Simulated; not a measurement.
Consider MnPt, space group P4/mmm.

```cif
data_structure
_symmetry_space_group_name_H-M 'P 1'
_symmetry_Int_Tables_number 1
_cell_length_a 5.6600
_cell_length_b 4.0022
_cell_length_c 4.6265
_cell_angle_alpha 64.372
_cell_angle_beta 52.288
_cell_angle_gamma 45.000
_cell_volume 58.63
loop_
_atom_site_label
_atom_site_type_symbol
_atom_site_fract_x
_atom_site_fract_y
_atom_site_fract_z
_atom_site_occupancy
Mn1 Mn 0.00000 0.00000 0.00000 1
Mn2 Mn 0.50000 0.00000 0.00000 1
Pt3 Pt 0.75000 0.50000 0.50000 1
Pt4 Pt 0.25000 0.50000 0.50000 1
```

Method: PBEsol; plane-wave spin-polarised DFT, collinear, default PAW files, self-consistent single point. Settings: cutoff 420 eV, 13×13×13 k-mesh, Fermi-Dirac occupations, smearing width 0.15 eV, search for lower states off, initial order antiferro q=(1/2,1/2,1/2) +-, supercell matrix ([2, 0, 0], [1, 1, 0], [1, 0, 1]), start orbitals atoms, starting moments 3.5 -3.5 0 0 μB. Functional: PBEsol. The cell is a database entry; whether it is the phase that this substance takes at low temperature was not checked, so the results belong to this structure alone. The program's own search for lower states was off in the run that this rests on.

What does the calculation give for the site moment?

Opposed moments of equal size cancel, so the cell has no net moment. Symmetry leaves 2 kinds of site among the 4 atoms, and equivalent atoms carry values of equal size. Of the site moment by atom, the largest in size is 3.58 μB, on Mn1.

Site moment by atom:

```csv
atom,site moment (μB)
Mn1,3.58
Mn2,-3.58
Pt3,0.00
Pt4,0.00
```

Measured cost: 29 s on 4 threads of Arm Neoverse N1, shared host (SCF, PBEsol, spin-polarised, MnPt, 4 atoms, k-mesh 13×13×13, cutoff 420 eV).

[Logs and program files are shortened in this print: banners, set-up blocks, solver, clock and traceback lines can be left out without a mark of their own.]

[Logs are printed without paths, hosts, clocks, repeated set-up lines and the standing remarks that a program may print on its own settings, such as how far it seeks lower states.]

[Hosts, paths, dates, database ids (printed as entryN), source tags and the programs' standing remarks are cut or masked in the printed files.]

[Where a cell is said to come from a database of computed structures, the database is the Materials Project.]
